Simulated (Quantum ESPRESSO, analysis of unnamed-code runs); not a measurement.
## Vibrations at H_O in MgO (Fm-3m) from displaced atoms (Quantum ESPRESSO)

Aim: the highest vibrational modes at H_O in MgO (Fm-3m), charge +1, from forces under small displacements. Model: a cell of 54 host atoms with 1 O taken out and 1 H put in.

Program: Quantum ESPRESSO 7.5. Level of theory: Quantum ESPRESSO plane-wave DFT, PBEsol, GBRV 1.5 PBEsol potentials; relaxation and finite-displacement force constants of a defect supercell. Results are calculated unless marked as measured.

### Step 1. The starting structure

The cell holds 54 atoms: 27 Mg, 26 O and 1 H. Cell: a = 8.941 Å, b = 8.941 Å, c = 8.941 Å, α = 60.0°, β = 60.0°, γ = 60.0°. It derives from MgO. Nearest the centre at fractional (0.500, 0.500, 0.500): H28 at 0.01 Å, Mg47 at 2.09 Å, Mg51 at 2.10 Å, Mg33 at 2.10 Å, Mg45 at 2.11 Å, Mg29 at 2.11 Å, Mg35 at 2.11 Å, O34 at 2.95 Å. The cell carries charge +1.

The host's cell was relaxed beforehand at this level; the supercell's shortest repeat is 8.9 Å, and it is sampled at the zone centre.

### Step 2. Relaxation

Harmonic modes want a structure without forces; the start is slightly displaced and has no symmetry.

Contents of pw.in:

```
&CONTROL
  calculation = 'relax'
  prefix = 'pwscf'
  outdir = './tmp'
  pseudo_dir = './pseudo'
  tprnfor = .true.
  disk_io = 'low'
  nstep = 90
  forc_conv_thr = 0.00047
  etot_conv_thr = 0.0001
/
&SYSTEM
  ibrav = 0
  nat = 54
  ntyp = 3
  ecutwfc = 45
  ecutrho = 360
  nbnd = 221
  occupations = 'smearing'
  smearing = 'fd'
  degauss = 0.00073499
  tot_charge = 1
  nosym = .true.
/
&ELECTRONS
  conv_thr = 5d-08
  electron_maxstep = 100
  mixing_beta = 0.5
/
&IONS
  ion_dynamics = 'bfgs'
/
ATOMIC_SPECIES
Mg    24.3050 mg_pbesol_v1.4.uspp.F.UPF
O     15.9990 o_pbesol_v1.2.uspp.F.UPF
H      1.0080 h_pbesol_v1.4.uspp.F.UPF
CELL_PARAMETERS angstrom
   0.0000000000    6.3223203595    6.3223203595
   6.3223203595    0.0000000000    6.3223203595
   6.3223203595    6.3223203595    0.0000000000
ATOMIC_POSITIONS crystal
Mg     0.0000277321   -0.0006781370    0.0006810556
O      0.1660074243    0.1649731813    0.1662471814
Mg     0.0009346234   -0.0021024063    0.3355784331
O      0.1684071716    0.1657728928    0.4994216682
Mg    -0.0012635402    0.0011941389    0.6657226280
O      0.1637043838    0.1685432348    0.8331064045
Mg    -0.0014591755    0.3304229066   -0.0016003129
O      0.1657638047    0.5015464493    0.1645624527
Mg    -0.0033932657    0.3307554692    0.3362830967
O      0.1673825837    0.4995529138    0.4991690122
Mg     0.0000876222    0.3309241290    0.6654455525
O      0.1679267276    0.4968240254    0.8345903039
Mg     0.0003953981    0.6648866493    0.0017028581
O      0.1670058790    0.8331454462    0.1665895357
Mg     0.0031555102    0.6667350285    0.3303584694
O      0.1696630524    0.8306201206    0.4990425398
Mg     0.0040382484    0.6644369150    0.6673744999
O      0.1688618592    0.8325063638    0.8313149340
Mg     0.3342884910   -0.0011129732    0.0006650788
O      0.5001134229    0.1649502036    0.1699662057
Mg     0.3326937211    0.0009415625    0.3328737267
O      0.5004883851    0.1657127974    0.4981371948
Mg     0.3320556343   -0.0018624324    0.6706614583
O      0.4993465129    0.1625930449    0.8355216290
Mg     0.3352585338    0.3343904595   -0.0021560183
O      0.4983567822    0.5007687543    0.1675335553
Mg     0.3349297012    0.3307214563    0.3353516101
H      0.5006352482    0.4990782183    0.5002012858
Mg     0.3322321106    0.3344072208    0.6651247131
O      0.5026842963    0.4988651866    0.8334157296
Mg     0.3337516787    0.6654419650    0.0011674198
O      0.4994375361    0.8352798990    0.1672163198
Mg     0.3332732713    0.6627213856    0.3342159099
O      0.5009857035    0.8302125096    0.4982919109
Mg     0.3348149658    0.6632117322    0.6705108241
O      0.5015686814    0.8329343490    0.8322519824
Mg     0.6674649559    0.0008683369   -0.0012868685
O      0.8313964280    0.1684157106    0.1661511278
Mg     0.6656821400    0.0016010070    0.3318160460
O      0.8357328904    0.1647244083    0.4999067166
Mg     0.6657188999    0.0006663594    0.6662121911
O      0.8347914751    0.1660693792    0.8291908745
Mg     0.6681246904    0.3277326142    0.0005505945
O      0.8323567404    0.5028247856    0.1656372784
Mg     0.6661700483    0.3367936154    0.3301837391
O      0.8312200724    0.5014633818    0.5019571357
Mg     0.6670027396    0.3356037088    0.6640169994
O      0.8329755594    0.4984756412    0.8335696557
Mg     0.6673848570    0.6689309319   -0.0037496529
O      0.8346777770    0.8320205029    0.1676139171
Mg     0.6664382939    0.6655658651    0.3327866301
O      0.8325229335    0.8334321549    0.4999200618
Mg     0.6693070576    0.6679506044    0.6621119961
O      0.8332793173    0.8341876718    0.8308864627
K_POINTS gamma
```

On the command line:

```sh
$ OMP_NUM_THREADS=1 mpirun -n 4 pw.x -in pw.in > pw.out
```

The program printed:

```text
[shortened: banners, details of potentials and solvers, and blank lines are left out]
     gamma-point specific algorithms are used
     one sub-group per band group will be used
     scalapack distributed-memory algorithm (size of sub-group:  2*  2 procs)
     bravais-lattice index     =            0
     lattice parameter (alat)  =      16.8963  a.u.
     unit-cell volume          =    3410.7987 (a.u.)^3
     number of atoms/cell      =           54
     number of atomic types    =            3
     number of electrons       =       426.00
     number of Kohn-Sham states=          221
     kinetic-energy cutoff     =      45.0000  Ry
     charge density cutoff     =     360.0000  Ry
     scf convergence threshold =      5.0E-08
     mixing beta               =       0.5000
     number of iterations used =            8  plain     mixing
     energy convergence thresh.=      1.0E-04
     force convergence thresh. =      4.7E-04
     Exchange-correlation= SLA  PW   PSX  PSC
                           (   1   4  10   8   0   0   0)
     nstep                     =           90
     crystal axes: (cart. coord. in units of alat)
               a(1) = (   0.000000   0.707107   0.707107 )
               a(2) = (   0.707107   0.000000   0.707107 )
               a(3) = (   0.707107   0.707107   0.000000 )
     PseudoPot. # 1 for Mg read from file:
     mg_pbesol_v1.4.uspp.F.UPF
     Pseudo is Ultrasoft, Zval = 10.0
[...]
PseudoPot. # 2 for O  read from file:
     o_pbesol_v1.2.uspp.F.UPF
     Pseudo is Ultrasoft + core correction, Zval =  6.0
[...]
PseudoPot. # 3 for H  read from file:
     h_pbesol_v1.4.uspp.F.UPF
     Pseudo is Ultrasoft, Zval =  1.0
     atomic species   valence    mass     pseudopotential
     Mg               10.00    24.30500     Mg( 1.00)
     O                 6.00    15.99900     O ( 1.00)
     H                 1.00     1.00800     H ( 1.00)
     No symmetry found
     site n.     atom                  positions (alat units)
         1        Mg     tau(   1) = (   0.0000021   0.0005012  -0.0004599  )
         2        O      tau(   2) = (   0.2342082   0.2349395   0.2340386  )
         3        Mg     tau(   3) = (   0.2358032   0.2379507  -0.0008257  )
         4        O      tau(   4) = (   0.4703636   0.4722263   0.2363010  )
[...]
number of k points=     1  Fermi-Dirac smearing, width (Ry)=  0.0007
                       cart. coord. in units 2pi/alat
        k(    1) = (   0.0000000   0.0000000   0.0000000), wk =   2.0000000
     Dense  grid:   196575 G-vectors     FFT dimensions: ( 108, 108, 108)
     Smooth grid:    69672 G-vectors     FFT dimensions: (  75,  75,  75)
     Check: negative core charge=   -0.000002
     starting charge     418.8938, renormalised to     426.0000
     Self-consistent Calculation
     iteration #  1     ecut=    45.00 Ry     beta= 0.50
     total energy              =   -4221.54339238 Ry
     estimated scf accuracy    <       9.86676484 Ry
     iteration #  2     ecut=    45.00 Ry     beta= 0.50
     total energy              =   -4224.36120073 Ry
     estimated scf accuracy    <       1.90441519 Ry
     iteration #  3     ecut=    45.00 Ry     beta= 0.50
     total energy              =   -4224.57637693 Ry
     estimated scf accuracy    <       0.11447258 Ry
[...]
estimated scf accuracy    <       0.00005515 Ry
     iteration #  8     ecut=    45.00 Ry     beta= 0.50
     total energy              =   -4224.58950531 Ry
     estimated scf accuracy    <       0.00001082 Ry
     iteration #  9     ecut=    45.00 Ry     beta= 0.50
     total energy              =   -4224.58950573 Ry
     estimated scf accuracy    <       0.00000115 Ry
     iteration # 10     ecut=    45.00 Ry     beta= 0.50
     End of self-consistent calculation
          k = 0.0000 0.0000 0.0000 (  8631 PWs)   bands (ev):
   -65.0116 -64.9894 -64.9865 -64.8692 -64.8679 -64.8123 -64.3032 -64.2729
   -64.2303 -64.2160 -64.1851 -64.1827 -64.1813 -64.1680 -64.1663 -64.1603
   -64.1434 -64.1395 -64.1383 -64.1373 -64.1245 -64.0970 -64.0951 -64.0943
   -64.0925 -64.0900 -64.0786 -32.0377 -32.0138 -32.0057 -31.9739 -31.9684
[...]
the Fermi energy is    10.3940 ev
!    total energy              =   -4224.58950603 Ry
     estimated scf accuracy    <       0.00000002 Ry
     smearing contrib. (-TS)   =       0.00000000 Ry
     internal energy E=F+TS    =   -4224.58950603 Ry
     The total energy is F=E-TS. E is the sum of the following terms:
     one-electron contribution =   -2376.26964921 Ry
     hartree contribution      =    1308.20763666 Ry
     xc contribution           =    -642.97270589 Ry
     ewald contribution        =   -2513.55478759 Ry
     convergence has been achieved in  10 iterations
     Forces acting on atoms (cartesian axes, Ry/au):
     atom    1 type  1   force =    -0.00354291    0.00087148   -0.00107953
     atom    2 type  2   force =     0.00719039    0.00105552    0.00330558
     atom    3 type  1   force =    -0.01263276   -0.01340994   -0.00063748
     atom    4 type  2   force =     0.00299703   -0.00501459   -0.00304939
[...]
Total force =     0.221453     Total SCF correction =     0.000221
     BFGS Geometry Optimization
     Energy error            =      4.9E-02 Ry
     Gradient error          =      7.4E-02 Ry/Bohr
     number of scf cycles    =   1
     number of bfgs steps    =   0
     energy             new  =   -4224.5895060342 Ry
     new trust radius        =       0.0747893516 bohr
     new conv_thr            =       0.0000000500 Ry
ATOMIC_POSITIONS (crystal)
Mg               0.0001672956       -0.0009080568        0.0006144348
O                0.1658890190        0.1653682632        0.1664539338
Mg               0.0008754200       -0.0020965599        0.3345152265
O                0.1679442695        0.1659805617        0.4994648501
[...]
Check: negative core charge=   -0.000002
     Self-consistent Calculation
[...]
k = 0.0000 0.0000 0.0000 (  8631 PWs)   bands (ev):
[...]
the Fermi energy is    10.2809 ev
!    total energy              =   -4224.64927729 Ry
[...]
convergence has been achieved in   6 iterations
     Forces acting on atoms (cartesian axes, Ry/au):
[...]
Total force =     0.002912     Total SCF correction =     0.000020
[...]
number of scf cycles    =  10
     number of bfgs steps    =   9
     energy             old  =   -4224.6492563124 Ry
     energy             new  =   -4224.6492772914 Ry
     CASE: energy            _new < energy            _old
     new trust radius        =       0.0020020388 bohr
[...]
ATOMIC_POSITIONS (crystal)
[...]
Self-consistent Calculation
     iteration #  1     ecut=    45.00 Ry     beta= 0.50
     total energy              =   -4224.64928839 Ry
     estimated scf accuracy    <       0.00000513 Ry
     iteration #  2     ecut=    45.00 Ry     beta= 0.50
     total energy              =   -4224.64928917 Ry
     estimated scf accuracy    <       0.00000046 Ry
     iteration #  3     ecut=    45.00 Ry     beta= 0.50
     total energy              =   -4224.64928923 Ry
     estimated scf accuracy    <       0.00000006 Ry
     iteration #  4     ecut=    45.00 Ry     beta= 0.50
     total energy              =   -4224.64928923 Ry
     estimated scf accuracy    <          7.4E-09 Ry
     iteration #  5     ecut=    45.00 Ry     beta= 0.50
     total energy              =   -4224.64928924 Ry
     estimated scf accuracy    <          9.2E-10 Ry
     iteration #  6     ecut=    45.00 Ry     beta= 0.50
     End of self-consistent calculation
          k = 0.0000 0.0000 0.0000 (  8631 PWs)   bands (ev):
   -64.5013 -64.4999 -64.4994 -64.4986 -64.4976 -64.4968 -64.3039 -64.3012
   -64.3010 -64.3009 -64.3007 -64.3006 -64.3003 -64.2993 -64.2989 -64.2981
   -64.2977 -64.2973 -64.2259 -64.2254 -64.2232 -64.2228 -64.2226 -64.2224
   -64.2223 -64.2222 -64.1585 -31.5293 -31.5183 -31.5182 -31.5174 -31.5113
[...]
the Fermi energy is    10.2780 ev
!    total energy              =   -4224.64928924 Ry
     estimated scf accuracy    <          4.6E-11 Ry
     smearing contrib. (-TS)   =       0.00000000 Ry
     internal energy E=F+TS    =   -4224.64928924 Ry
     The total energy is F=E-TS. E is the sum of the following terms:
     one-electron contribution =   -2389.37981725 Ry
     hartree contribution      =    1314.63361802 Ry
     xc contribution           =    -643.06132767 Ry
     ewald contribution        =   -2506.84176235 Ry
     convergence has been achieved in   6 iterations
     Forces acting on atoms (cartesian axes, Ry/au):
     atom    1 type  1   force =    -0.00000989    0.00003484    0.00008047
     atom    2 type  2   force =    -0.00010030    0.00002262    0.00007690
     atom    3 type  1   force =     0.00018354    0.00043159   -0.00006881
     atom    4 type  2   force =     0.00000793   -0.00004643    0.00030833
[...]
Total force =     0.002210     Total SCF correction =     0.000014
     Energy error            =      1.2E-05 Ry
     Gradient error          =      4.3E-04 Ry/Bohr
     bfgs converged in  11 scf cycles and  10 bfgs steps
     (criteria: energy <  1.0E-04 Ry, force <  4.7E-04 Ry/Bohr)
     End of BFGS Geometry Optimization
     Final energy             =   -4224.6492892357 Ry
Begin final coordinates
ATOMIC_POSITIONS (crystal)
Mg               0.0002520912       -0.0006166290       -0.0002942565
O                0.1666745407        0.1658477520        0.1662840421
Mg               0.0002396794       -0.0004987970        0.3325111221
O                0.1666987307        0.1657278561        0.5003789599
[...]
End final coordinates
   JOB DONE.
```

It took 7.9 min on 4 MPI ranks of Intel Xeon Platinum 8175M at 2.50GHz (Skylake/Cascade Lake), shared host; peak memory 1.5 GiB; 31 min of CPU time.

Relaxation path:

| step | energy less that of the first step (eV) |
| --- | --- |
| 0 | 0.0000 |
| 1 | -0.5123 |
| 2 | -0.7555 |
| 3 | -0.7920 |
| 4 | -0.8058 |
| 5 | -0.8100 |
| 6 | -0.8115 |
| 7 | -0.8124 |
| 8 | -0.8129 |
| 9 | -0.8132 |
| 10 | -0.8134 |

The atoms that moved most (Å):

```
atom      dx      dy      dz  length
Mg47  -0.004   0.109  -0.018   0.110
Mg45  -0.102   0.022  -0.021   0.107
Mg33   0.014  -0.099   0.024   0.103
Mg51   0.005   0.005   0.103   0.103
Mg29  -0.003   0.017  -0.098   0.099
Mg35   0.086  -0.032   0.010   0.092
 O24   0.006  -0.029   0.047   0.055
 O40   0.026  -0.035  -0.005   0.043
```

From the first step to the last the energy fell by 0.813 eV, and the largest move was 0.11 Å (Mg47).

### Step 3. Displaced atoms

Forces at +u and −u give one row of force constants by a central difference; the threshold is tighter, since small differences of forces are read.

7 atoms, the light atom and those nearest to it (H28, Mg29, Mg33, Mg35, Mg45, Mg47 and Mg51) are moved by ±0.015 Å along x, y and z, one at a time: 42 runs. The first:

Contents of pw.in:

```
&CONTROL
  calculation = 'scf'
  prefix = 'pwscf'
  outdir = './tmp'
  pseudo_dir = './pseudo'
  tprnfor = .true.
  disk_io = 'low'
/
&SYSTEM
  ibrav = 0
  nat = 54
  ntyp = 3
  ecutwfc = 45
  ecutrho = 360
  nbnd = 221
  occupations = 'smearing'
  smearing = 'fd'
  degauss = 0.00073499
  tot_charge = 1
  nosym = .true.
/
&ELECTRONS
  conv_thr = 1d-09
  electron_maxstep = 100
  mixing_beta = 0.5
  startingpot = 'file'
  startingwfc = 'file'
/
ATOMIC_SPECIES
Mg    24.3050 mg_pbesol_v1.4.uspp.F.UPF
O     15.9990 o_pbesol_v1.2.uspp.F.UPF
H      1.0080 h_pbesol_v1.4.uspp.F.UPF
CELL_PARAMETERS angstrom
   0.0000000000    6.3223203595    6.3223203595
   6.3223203595    0.0000000000    6.3223203595
   6.3223203595    6.3223203595    0.0000000000
ATOMIC_POSITIONS crystal
Mg     0.0002520912   -0.0006166290   -0.0002942565
O      0.1666745407    0.1658477520    0.1662840421
[... 25 atom lines left out ...]
H      0.4992305848    0.5004155313    0.5010305085
Mg     0.3260292795    0.3251295381    0.6740046462
[... 3 atom lines left out ...]
Mg     0.3261906549    0.6735665270    0.3256080021
[... 1 atom line left out ...]
Mg     0.3262828643    0.6733150674    0.6740176126
[... 11 atom lines left out ...]
Mg     0.6744681117    0.3252290550    0.6737616604
[... 3 atom lines left out ...]
Mg     0.6745644315    0.6736544512    0.3254278443
[... 2 atom lines left out ...]
O      0.8338891577    0.8329710889    0.8331149366
K_POINTS gamma
```

The program printed:

```text
[shortened: banners, details of potentials and solvers, and blank lines are left out]
[banner, memory and clock lines left out]
     gamma-point specific algorithms are used
     one sub-group per band group will be used
     bravais-lattice index     =            0
     lattice parameter (alat)  =      16.8963  a.u.
     unit-cell volume          =    3410.7987 (a.u.)^3
     number of atoms/cell      =           54
     number of atomic types    =            3
     number of electrons       =       426.00
     number of Kohn-Sham states=          221
     kinetic-energy cutoff     =      45.0000  Ry
     charge density cutoff     =     360.0000  Ry
     scf convergence threshold =      1.0E-09
     mixing beta               =       0.5000
     number of iterations used =            8  plain     mixing
     Exchange-correlation= SLA  PW   PSX  PSC
                           (   1   4  10   8   0   0   0)
     crystal axes: (cart. coord. in units of alat)
[...]
Check: negative core charge=   -0.000002
     The initial density is read from file :
     ./tmp/pwscf.save/charge-density
     Self-consistent Calculation
     iteration #  1     ecut=    45.00 Ry     beta= 0.50
     total energy              =   -4224.64920711 Ry
     estimated scf accuracy    <       0.00048738 Ry
     iteration #  2     ecut=    45.00 Ry     beta= 0.50
[...]
total energy              =   -4224.64926229 Ry
     estimated scf accuracy    <          5.5E-09 Ry
     iteration #  7     ecut=    45.00 Ry     beta= 0.50
[...]
k = 0.0000 0.0000 0.0000 (  8631 PWs)   bands (ev):
   -64.5075 -64.5009 -64.4995 -64.4979 -64.4969 -64.4910 -64.3039 -64.3013
[...]
the Fermi energy is    10.2776 ev
!    total energy              =   -4224.64926229 Ry
     estimated scf accuracy    <          6.7E-10 Ry
[...]
convergence has been achieved in   7 iterations
     Forces acting on atoms (cartesian axes, Ry/au):
     atom    1 type  1   force =    -0.00005258    0.00003535    0.00008018
[...]
Total force =     0.003104     Total SCF correction =     0.000064
```

The job ended after 44 s (4 MPI ranks; peak memory 0.92 GiB).

Force on H28 when it is itself moved (eV/Å):

```csv
move,Fx,Fy,Fz
−x,0.0510,-0.0055,0.0017
+x,-0.0496,-0.0055,0.0017
−y,0.0007,0.0449,0.0017
+y,0.0007,-0.0558,0.0017
−z,0.0007,-0.0055,0.0518
+z,0.0007,-0.0055,-0.0484
```

The 42 runs took 35 min together.

### Step 4. The modes

The force constants among the moved atoms are symmetrised, corrected on the diagonal by the sum over all atoms, weighted by the masses and diagonalised.

Frequencies (cm⁻¹): 311, 311, 312, 330, 330, 336, 336, 336, 344, 344, 345, 371, 371, 372, 403, 404, 404, 443, 951, 953, 953.

The highest, neighbours within 1.3 cm⁻¹ together:

```
mode (cm⁻¹)  modes   mostly on  share
        953      2         H28   1.00
        951      1         H28   1.00
        443      1  6 Mg atoms   1.00
        404      3  6 Mg atoms   1.00
        371      3  6 Mg atoms   1.00
```

With one mass changed (modes that lie mostly on that atom and can be followed):

```
atom  new mass (u)  mode (cm⁻¹)  with the new mass (cm⁻¹)  old over new
 H28         2.014          953                       676         1.410
 H28         2.014          953                       676         1.410
 H28         2.014          951                       674         1.410
```

### Step 5. Summary of results

| Item | Value |
| --- | --- |
| atoms displaced | 7 |
| highest modes | 953 (2 modes), 951, 443, 404 (3 modes) cm⁻¹ |
| highest mode lies on | H28, share 1.00 |

**Reading.** The highest mode lies at 953 cm⁻¹, with a share of 1.00 on H28. In the relaxed cell the nearest neighbours of H28 are Mg47 at 2.20 Å, Mg45 at 2.20 Å and Mg35 at 2.20 Å. A mass of 2.01 u on H28 moves the 953 cm⁻¹ mode to 676 cm⁻¹, a ratio of 1.410 against 1.414 for the atom alone on a fixed wall. The host's spectrum isn't part of this session; modes inside it are discrete here only because the other atoms are held. The runs told in this session's steps took 43 min of wall time together, on 4 MPI ranks. Limits: harmonic modes at zero temperature, one cell at the zone centre, and PBEsol's own bond lengths, which move frequencies by a few per cent; hydrogen in a bridge or a short hydrogen bond is strongly anharmonic, and modes on the outer displaced atoms depend on the cut.

[Logs are printed without paths, hosts, clocks, repeated set-up lines and the standing remarks that a program may print on its own settings, such as how far it seeks lower states.]

[Hosts, paths, dates, database ids (printed as entryN), source tags and the programs' standing remarks are cut or masked in the printed files.]
